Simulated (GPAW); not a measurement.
The Li K edge of atom 3 in LiB (P6_3/mmc), with 3 B at 2.32 Å (trigonal planar, site symmetry -6m2), was computed in 2 ways: excited-electron core hole (neutral cell) and no core hole. Program and functional: GPAW, LDA, Gaussian full width 0.9 eV up to 4 eV, rising linearly to 3.5 eV at 25 eV; cells of 4 and 24 atoms (the run without a hole in the smaller).

Each run is counted from its own lowest empty level or Fermi level and scaled to a mean of 1 over its first 20 eV.

```
E (eV)  run 1  run 2
 -2.00   0.00   0.00
 -1.25   0.00   0.00
 -0.50   0.02   0.04
  0.25   0.17   0.30
  1.00   0.18   0.51
  1.75   0.26   0.72
  2.50   0.30   1.49
  3.25   0.55   2.00
  4.00   0.83   2.00
  4.75   1.12   1.42
  5.50   1.13   1.10
  6.25   1.00   0.95
  7.00   0.82   0.93
  7.75   0.74   1.24
  8.50   0.93   1.49
  9.25   1.00   1.41
 10.00   0.93   1.48
 10.75   1.21   1.71
 11.50   1.76   1.51
 12.25   2.10   1.11
 13.00   2.11   0.84
 13.75   1.93   0.67
 14.50   1.63   0.56
 15.25   1.34   0.45
 16.00   1.08   0.36
 16.75   0.82   0.34
 17.50   0.66   0.40
 18.25   0.65   0.52
 19.00   0.72   0.60
 19.75   0.78   0.63
 20.50   0.80   0.62
 21.25   0.78   0.60
 22.00   0.74   0.56
 22.75   0.67   0.54
 23.50   0.63   0.54
 24.25   0.61   0.56
 25.00   0.62   0.58
 25.75   0.64   0.59
 26.50   0.65   0.58
 27.25   0.66   0.57
 28.00   0.65   0.56
 28.75   0.65   0.54
 29.50   0.63   0.51
 30.25   0.60   0.49
```

Which run is which?

Run 1: no core hole (area from −2 to 6 eV 3.5, main maxima 5.1 eV (1.15), 9.0 eV (1.02), 12.6 eV (2.14) and 20.5 eV (0.80)). Run 2: excited-electron core hole (neutral cell) (area from −2 to 6 eV 7.3, main maxima 3.6 eV (2.03), 8.6 eV (1.50), 10.8 eV (1.71) and 19.9 eV (0.63)). With each curve scaled to its own mean, the area from −2 to 6 eV with the hole is 7.3 against 3.5, and the centre of weight from −1 to 20 eV moves by -2.7 eV: the hole pulls the absorber's empty states down.

Run times and hardware (GPAW, LDA, LiB, cutoff 500 eV), all on 4 MPI ranks of Arm Neoverse V2, shared host:

| run | atoms | k-mesh | spectrum's k-mesh | empty bands | core hole | wall time |
| --- | --- | --- | --- | --- | --- | --- |
| SCF | 4 | 7×7×8 | – | – | – | 8.5 s |
| core-level spectrum | 4 | 10×10×11 | 9×9×10 | 29 | – | 5.8 min |
| core-level spectrum | 24 | 5×5×5 | 6×6×6 | 156 | XCH | 17 min |

[Banner, clock and machine lines of the logs are left out without a mark of their own.]

[Logs are printed without paths, hosts, clocks, repeated set-up lines and the standing remarks that a program may print on its own settings, such as how far it seeks lower states.]

[Hosts, paths, dates, database ids (printed as entryN), source tags and the programs' standing remarks are cut or masked in the printed files.]

[Lists of maxima count a maximum above −3 eV only where it reaches 4 % of the highest in the window and stands out from its surroundings by 2 % of it (1.5 % where it reaches 55 %); shoulders and weaker maxima are passed over, and of the rest the first, up to two pre-edge ones and the few strongest are named.]
